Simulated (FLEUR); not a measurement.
# EuO: parallel and opposed starts

Does EuO prefer parallel or opposed moments?

Calculated with FLEUR MaX-R8.1; PBE with U = 6 eV on Eu f; all-electron FLAPW, Dirac cores, scalar-relativistic bands.

Most raw output is cut from this account.

## Step 1: Set-up

Symmetry: Fm-3m, No. 225, cubic system. Conventional cell: a = 5.144 Å, b = 5.144 Å, c = 5.144 Å, α = 90.00°, β = 90.00°, γ = 90.00°. Nearest to Eu lie 6 O at 2.57 Å. Nearest to O lie 6 Eu at 2.57 Å. Farther neighbours and most contacts between anions are not listed.

As a file:

```
Eu O
1.0
     0.00000    2.57195    2.57195
     2.57195    0.00000    2.57195
     2.57195    2.57195    0.00000
Eu O
1 1
Direct
  0.00000 0.00000 0.00000
  0.50000 0.50000 0.50000
```

Steps with spin–orbit coupling that held too few empty states are left out.

## Step 2: Start 1: ferro +

The parallel start is the test of whether parallel moments hold. The U counters the self-interaction that shrinks the moments of a localised shell.

inpgen writes inp.xml from crystal.txt; cutoffs, mixing, functional, smearing and local orbitals are then set in the file. The k list default-1 (kpts.xml, not shown) is a Γ-centred 10×10×10 mesh; where the ranks do not divide the number of points, some are split in two of half the weight.

inp.xml reads:

```
<?xml version="1.0" encoding="UTF-8" standalone="no"?>
<fleurInput fleurInputVersion="0.39">
   <comment>
      EuO
   </comment>
   <calculationSetup>
      <cutoffs Kmax="3.6" Gmax="10.8" GmaxXC="10.8" numbands="0"/>
      <scfLoop itmax="120" minDistance="0.0001" maxIterBroyd="15" imix="Anderson" alpha="0.05" precondParam="0.0" spinf="2.0" sdNocoIR="T"/>
      <coreElectrons ctail="T" frcor="F" kcrel="0" coretail_lmax="0"/>
      <xcFunctional name="pbe" relativisticCorrections="F"/>
      <magnetism jspins="2"/>
      <soc l_soc="F" theta="0.0" phi="0.0" spav="F"/>
      <expertModes spex="0" secvar="F"/>
      <geometryOptimization l_f="F" forcealpha="1.0" forcemix="BFGS" epsdisp="0.00001" epsforce="0.00001"/>
      <ldaU l_linMix="F" mixParam="0.05" spinf="1.0"/>
   </calculationSetup>
   <cell>
      <bzIntegration valenceElectrons="23.0" mode="hist" fermiSmearingEnergy="0.00367493">
         <kPointListSelection listName="default-1"/>
         <xi:include xmlns:xi="http://www.w3.org/2001/XInclude" href="kpts.xml"> </xi:include>
      </bzIntegration>
      <xi:include xmlns:xi="http://www.w3.org/2001/XInclude" href="sym.xml"> </xi:include>
      <bulkLattice scale="1.0">
         <bravaisMatrix>
            <row-1>    0.0000000000000000     4.8602811061649698     4.8602811061649698</row-1>
            <row-2>    4.8602811061649698     0.0000000000000000     4.8602811061649698</row-2>
            <row-3>    4.8602811061649698     4.8602811061649698     0.0000000000000000</row-3>
         </bravaisMatrix>
      </bulkLattice>
   </cell>
   <atomSpecies>
      <species name="Europium (7.000" element="Eu" atomicNumber="63">
         <mtSphere radius="2.8" gridPoints="925" logIncrement="0.014"/>
         <atomicCutoffs lmax="10" lnonsphr="8"/>
         <electronConfig flipSpins="F">
            <coreConfig>(1s1/2) (2s1/2) (2p1/2) (2p3/2) (3s1/2) (3p1/2) (3p3/2) (4s1/2) (3d3/2) (3d5/2) (4p1/2) (4p3/2) (4d3/2) (4d5/2)</coreConfig>
            <valenceConfig>(5s1/2) (5p1/2) (5p3/2) (6s1/2) (4f5/2) (4f7/2)</valenceConfig>
            <stateOccupation state="(4f5/2)" spinUp="3.0" spinDown="0.0"/>
            <stateOccupation state="(4f7/2)" spinUp="4.0" spinDown="0.0"/>
         </electronConfig>
         <energyParameters s="6" p="6" d="5" f="4"/>
         <ldaU l="3" U="6.0" J="0.0" l_amf="F"/>
         <lo type="SCLO" l="0" n="5" eDeriv="0"/>
         <lo type="SCLO" l="1" n="5" eDeriv="0"/>
      </species>
      <species name="Oxygen (O)" element="O" atomicNumber="8">
         <mtSphere radius="1.71" gridPoints="565" logIncrement="0.019"/>
         <atomicCutoffs lmax="6" lnonsphr="4"/>
         <electronConfig flipSpins="F">
            <coreConfig>(1s1/2)</coreConfig>
            <valenceConfig>(2s1/2) (2p1/2) (2p3/2)</valenceConfig>
            <stateOccupation state="(2p1/2)" spinUp="0.666667" spinDown="0.666667"/>
            <stateOccupation state="(2p3/2)" spinUp="1.333333" spinDown="1.333333"/>
         </electronConfig>
         <energyParameters s="2" p="2" d="3" f="4"/>
      </species>
   </atomSpecies>
   <atomGroups>
      <atomGroup species="Europium (7.000">
         <relPos label="                   1">.0000000000 .0000000000 .0000000000</relPos>
         <force calculate="T" relaxXYZ="TTT"/>
      </atomGroup>
      <atomGroup species="Oxygen (O)">
         <relPos label="                   2">1.000/2.000 1.000/2.000 1.000/2.000</relPos>
         <force calculate="T" relaxXYZ="TTT"/>
      </atomGroup>
   </atomGroups>
   <output dos="F" band="F" slice="F">
      <bandDOS minEnergy="-.5*Htr" maxEnergy="0.5*Htr" sigma="0.015" storeEVData="T"/>
      <plotting iplot="0" polar="F">
         <plot TwoD="T" vec1="  1.0  0.0  0.0" vec2="  0.0  1.0  0.0" vec3="  0.0  0.0  1.0" zero="  0.0  0.0  0.0" file="plot"/>
      </plotting>
      <moessbauerParams electricFieldGradient="F" isomerShift="F" coreHyperfine="F" valenceHyperfine="F"/>
   </output>
</fleurInput>
```

crystal.txt reads:

```
EuO
&input film=F cartesian=F /
0.00000000000  2.57195000000  2.57195000000
2.57195000000  0.00000000000  2.57195000000
2.57195000000  2.57195000000  0.00000000000
1.8897261246
1.0 1.0 1.0

2
63 0.00000000000  0.00000000000  0.00000000000 : 7.000
8 0.50000000000  0.50000000000  0.50000000000

&kpt div1=10 div2=10 div3=10 gamma=T /
```

Command:

```console
OMP_NUM_THREADS=1 inpgen -f crystal.txt > inpgen.log  # inp.xml is then edited as shown
OMP_NUM_THREADS=1 mpirun -n 2 fleur_MPI > fleur.log
```

Elapsed: 32 s, on 2 MPI ranks of AMD EPYC 7R43, shared host; peak memory 0.17 GiB.

Numbers from this step:

```
free energy                                                       : -297361.8213 eV
program's band gap on this mesh (in a metal only a level spacing) : 0.3167 eV
magnetization                                                     : 7 μB
final state                                                       : ferromagnetic, with opposed induced moments
largest moment                                                    : 6.951 μB
```

After 20 cycles the largest moment stands at 6.95 μB.

## Step 3: Run 2 (antiferro q=(0,1/2,1/2) +-)

An opposed order shows whether neighbours prefer unlike signs.

This order needs a doubled cell of 4 atoms. The mesh is halved along the doubled vector, so that both cells sample the same points. The k list default-1 (kpts.xml, not shown) is a Γ-centred 10×5×10 mesh.

inp.xml, as its differences from that of step 2:

```diff
@@ -17,3 +17,3 @@
    <cell>
-      <bzIntegration valenceElectrons="23.0" mode="hist" fermiSmearingEnergy="0.00367493">
+      <bzIntegration valenceElectrons="46.0" mode="hist" fermiSmearingEnergy="0.00367493">
          <kPointListSelection listName="default-1"/>
@@ -25,4 +25,4 @@
             <row-1>    0.0000000000000000     4.8602811061649698     4.8602811061649698</row-1>
-            <row-2>    4.8602811061649698     0.0000000000000000     4.8602811061649698</row-2>
-            <row-3>    4.8602811061649698     4.8602811061649698     0.0000000000000000</row-3>
+            <row-2>    9.7205622123299396     0.0000000000000000     9.7205622123299396</row-2>
+            <row-3>    9.7205622123299396     4.8602811061649698     4.8602811061649698</row-3>
          </bravaisMatrix>
@@ -39,2 +39,16 @@
             <stateOccupation state="(4f7/2)" spinUp="4.0" spinDown="0.0"/>
+         </electronConfig>
+         <energyParameters s="6" p="6" d="5" f="4"/>
+         <ldaU l="3" U="6.0" J="0.0" l_amf="F"/>
+         <lo type="SCLO" l="0" n="5" eDeriv="0"/>
+         <lo type="SCLO" l="1" n="5" eDeriv="0"/>
+      </species>
+      <species name="Europium (-7.000" element="Eu" atomicNumber="63">
+         <mtSphere radius="2.8" gridPoints="925" logIncrement="0.014"/>
+         <atomicCutoffs lmax="10" lnonsphr="8"/>
+         <electronConfig flipSpins="F">
+            <coreConfig>(1s1/2) (2s1/2) (2p1/2) (2p3/2) (3s1/2) (3p1/2) (3p3/2) (4s1/2) (3d3/2) (3d5/2) (4p1/2) (4p3/2) (4d3/2) (4d5/2)</coreConfig>
+            <valenceConfig>(5s1/2) (5p1/2) (5p3/2) (6s1/2) (4f5/2) (4f7/2)</valenceConfig>
+            <stateOccupation state="(4f5/2)" spinUp="0.0" spinDown="3.0"/>
+            <stateOccupation state="(4f7/2)" spinUp="0.0" spinDown="4.0"/>
          </electronConfig>
@@ -62,4 +76,12 @@
       </atomGroup>
+      <atomGroup species="Europium (-7.000">
+         <relPos label="                   2">.0000000000 1.000/2.000 .0000000000</relPos>
+         <force calculate="T" relaxXYZ="TTT"/>
+      </atomGroup>
       <atomGroup species="Oxygen (O)">
-         <relPos label="                   2">1.000/2.000 1.000/2.000 1.000/2.000</relPos>
+         <relPos label="                   3">1.000/2.000 .0000000000 1.000/2.000</relPos>
+         <force calculate="T" relaxXYZ="TTT"/>
+      </atomGroup>
+      <atomGroup species="Oxygen (O)">
+         <relPos label="                   4">1.000/2.000 1.000/2.000 1.000/2.000</relPos>
          <force calculate="T" relaxXYZ="TTT"/>
```

crystal.txt reads:

```
EuO
&input film=F cartesian=F /
0.00000000000  2.57195000000  2.57195000000
5.14390000000  0.00000000000  5.14390000000
5.14390000000  2.57195000000  2.57195000000
1.8897261246
1.0 1.0 1.0

4
63 0.00000000000  0.00000000000  0.00000000000 : 7.000
63 0.00000000000  0.50000000000  0.00000000000 : -7.000
8 0.50000000000  0.00000000000  0.50000000000
8 0.50000000000  0.50000000000  0.50000000000

&kpt div1=10 div2=5 div3=10 gamma=T /
```

Run time: 5.3 min. Hardware: 2 MPI ranks; peak memory 0.32 GiB; 11 min of CPU time.

Spin moment in the muffin-tin sphere by atom:

```tsv
atom	spin moment in the muffin-tin sphere (μB)
Eu1	6.92
Eu2	-6.92
O3	0.03
O4	-0.03
```

This step gave:

| Item | Value |
| --- | --- |
| free energy | -594723.5973 eV |
| program's band gap on this mesh (in a metal only a level spacing) | 0.7643 eV |
| magnetization | 0 μB |
| final state | antiferromagnetic |

It lies 22.6 meV a seeded atom over the first start, and its largest moment is 6.92 μB against 6.95 μB.

## Step 4: Order 3, typed as antiferro q=(0,0,1/2) +-

The cell is doubled to 4 atoms to hold this order. The mesh is halved along the doubled vector, so that both cells sample the same points. The k list default-1 (kpts.xml, not shown) is a Γ-centred 10×10×5 mesh.

inp.xml, as its differences from that of step 3:

```diff
@@ -25,4 +25,4 @@
             <row-1>    0.0000000000000000     4.8602811061649698     4.8602811061649698</row-1>
-            <row-2>    9.7205622123299396     0.0000000000000000     9.7205622123299396</row-2>
-            <row-3>    9.7205622123299396     4.8602811061649698     4.8602811061649698</row-3>
+            <row-2>    4.8602811061649698     0.0000000000000000     4.8602811061649698</row-2>
+            <row-3>    9.7205622123299396     9.7205622123299396     0.0000000000000000</row-3>
          </bravaisMatrix>
@@ -77,3 +77,3 @@
       <atomGroup species="Europium (-7.000">
-         <relPos label="                   2">.0000000000 1.000/2.000 .0000000000</relPos>
+         <relPos label="                   2">.0000000000 .0000000000 1.000/2.000</relPos>
          <force calculate="T" relaxXYZ="TTT"/>
@@ -81,7 +81,4 @@
       <atomGroup species="Oxygen (O)">
-         <relPos label="                   3">1.000/2.000 .0000000000 1.000/2.000</relPos>
-         <force calculate="T" relaxXYZ="TTT"/>
-      </atomGroup>
-      <atomGroup species="Oxygen (O)">
-         <relPos label="                   4">1.000/2.000 1.000/2.000 1.000/2.000</relPos>
+         <relPos label="                   3">1.000/2.000 1.000/2.000 1.000/4.000</relPos>
+         <relPos label="                   4">1.000/2.000 1.000/2.000 -1.000/4.000</relPos>
          <force calculate="T" relaxXYZ="TTT"/>
```

crystal.txt reads:

```
EuO
&input film=F cartesian=F /
0.00000000000  2.57195000000  2.57195000000
2.57195000000  0.00000000000  2.57195000000
5.14390000000  5.14390000000  0.00000000000
1.8897261246
1.0 1.0 1.0

4
63 0.00000000000  0.00000000000  0.00000000000 : 7.000
63 0.00000000000  0.00000000000  0.50000000000 : -7.000
8 0.50000000000  0.50000000000  0.25000000000
8 0.50000000000  0.50000000000  0.75000000000

&kpt div1=10 div2=10 div3=5 gamma=T /
```

Wall time 4.5 min (2 MPI ranks); peak memory 0.31 GiB.

Spin moment in the muffin-tin sphere by atom:

```tsv
atom	spin moment in the muffin-tin sphere (μB)
Eu1	6.93
Eu2	-6.93
O3	0.00
O4	0.00
```

Numbers from this step:

| Quantity | Value |
| --- | --- |
| free energy | -594723.6031 eV |
| program's band gap on this mesh (in a metal only a level spacing) | 0.9202 eV |
| magnetization | 0 μB |
| final state | antiferromagnetic |

It lies 19.7 meV a seeded atom over the first start, and its largest moment is 6.93 μB against 6.95 μB.

## Step 5: Energies of the orders

Free energies are divided by the number of seeded atoms, so that cells of unlike size compare. Wavevectors q in the names are fractions of the primitive cell's reciprocal vectors.

Orders:

```tsv
start	final state	typed order kept	energy over the lowest (meV a seeded atom)	largest sphere moment (μB)	net moment (μB a primitive cell)	mesh matched	CPU time (s)
ferro +	ferromagnetic, with opposed induced moments	yes	0	6.951	7	yes	63.46
antiferro q=(0,1/2,1/2) +-	antiferromagnetic	yes	22.6	6.923	0	yes	630.8
antiferro q=(0,0,1/2) +-	antiferromagnetic	yes	19.71	6.933	0	yes	534
```

## Step 6: Summary of results

```yaml
lowest_state_found: ferromagnetic (typed ferro +)
largest_site_spin_moment: 6.95 μB
next_finished_state: antiferromagnetic, 19.7 meV a seeded atom higher
```

**Reading.** The lowest state found is ferromagnetic, reached from the start ferro +, with moments up to 6.95 μB. The next finished state costs 20 meV a seeded atom. This is the lowest of 3 finished starts, no proof of the ground state. The f shell is half filled, so the spin-only picture is fair.

[Logs and program files are shortened in this print: banners, set-up blocks, solver, clock and traceback lines can be left out without a mark of their own.]

[Logs are printed without paths, hosts, clocks, repeated set-up lines and the standing remarks that a program may print on its own settings, such as how far it seeks lower states.]

[Hosts, paths, dates, database ids (printed as entryN), source tags and the programs' standing remarks are cut or masked in the printed files.]

[Where a cell is said to come from a database of computed structures, the database is the Materials Project.]
